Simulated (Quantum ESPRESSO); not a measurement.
Records of electronic-structure calculations.

## AlN (P6_3mc): Raman and infrared activity

Symmetry: P6_3mc, No. 186, hexagonal system. The conventional cell has a = 3.082 Å, b = 3.082 Å, c = 4.933 Å, α = 90.00°, β = 90.00°, γ = 120.00°. Nearest to Al lie 4 N at 1.87 to 1.88 Å. N has 4 Al at 1.87 to 1.88 Å nearest. Farther neighbours and most contacts between anions are not listed.

```yaml
method: DFT LDA, scalar-relativistic, plane waves, PseudoDojo norm-conserving pseudopotentials
program: Quantum ESPRESSO 8.0 development, patched
settings_of_one_run: cutoff 84 Ry, 9×9×6 k-mesh, fixed occupations, response threshold 1.00e-18, field response on, Raman on, q point (0, 0, 0)
notes: The database entry behind the starting cell differs from later determinations by our own check (inner coordinate u about 0.002 short). These are harmonic frequencies at zero temperature: anharmonic shifts and linewidths and thermal expansion are left out.
space_group_after_relaxation: P6_3mc
volume_per_atom: 10.1 Å³
gap_on_the_k_mesh: 4.49 eV
highest_optical_zone_centre_mode_no_lo_to_term: 735.9 cm⁻¹
lowest_optical_zone_centre_mode: 241.5 cm⁻¹
highest_mode_moved_by_the_lo_to_term: 920.7 cm⁻¹
mean_high_frequency_dielectric_constant: 4.42
largest_born_charge_in_size_third_of_the_trace: 2.56 e
mean_static_dielectric_constant: 8.38
imaginary_optical_modes_at_the_zone_centre_no_q_mesh_in_this_session: none
```

The largest Raman activity of AlN (P6_3mc) lies at 625 cm⁻¹ and the strongest infrared line at 684 cm⁻¹ (transverse modes). At the LDA level the optical modes of AlN (P6_3mc) at the zone centre (no LO-TO term) run from 242 to 736 cm⁻¹.

Measured cost of this study's runs, whether or not they are used above (LDA, AlN, 4 atoms), on shared hosts:

| program | run | k-mesh | cutoff | hardware | runs | wall time |
| --- | --- | --- | --- | --- | --- | --- |
| Quantum ESPRESSO's pw.x | SCF | 6×6×4 | 84 Ry | 4 MPI ranks of Intel Xeon at 2.70GHz | 1 | 6 s |
| Quantum ESPRESSO's pw.x | cell relaxation | 9×9×6 | 101 Ry | 4 MPI ranks of Intel Xeon at 2.70GHz | 1 | 87 s |
| Quantum ESPRESSO's pw.x | SCF | 9×9×6 | 84 Ry | 4 MPI ranks of Intel Xeon at 2.70GHz | 1 | 17 s |
| Quantum ESPRESSO's ph.x | phonons by linear response | 9×9×6 | 84 Ry | 4 MPI ranks of Intel Xeon at 2.70GHz | 1 | 10 min |
| Quantum ESPRESSO's dynmat.x | zone-centre modes, IR and Raman | 9×9×6 | 84 Ry | 1 thread of Intel Xeon at 2.70GHz | 4 | 0.63 to 0.66 s each |
| Quantum ESPRESSO's dynmat.x | zone-centre modes, IR and Raman (altered settings) | 9×9×6 | 84 Ry | 1 thread of Intel Xeon at 2.70GHz | 1 | 0.67 s |

Each time is that of one step. Some steps read the files of earlier runs, which need not all be listed here.

[Host names and launcher messages were left out of these logs when they were recorded.]

[Logs are printed without paths, hosts, clocks, repeated set-up lines and the standing remarks that a program may print on its own settings, such as how far it seeks lower states.]

[Hosts, paths, dates, database ids (printed as entryN), source tags and the programs' standing remarks are cut or masked in the printed files.]
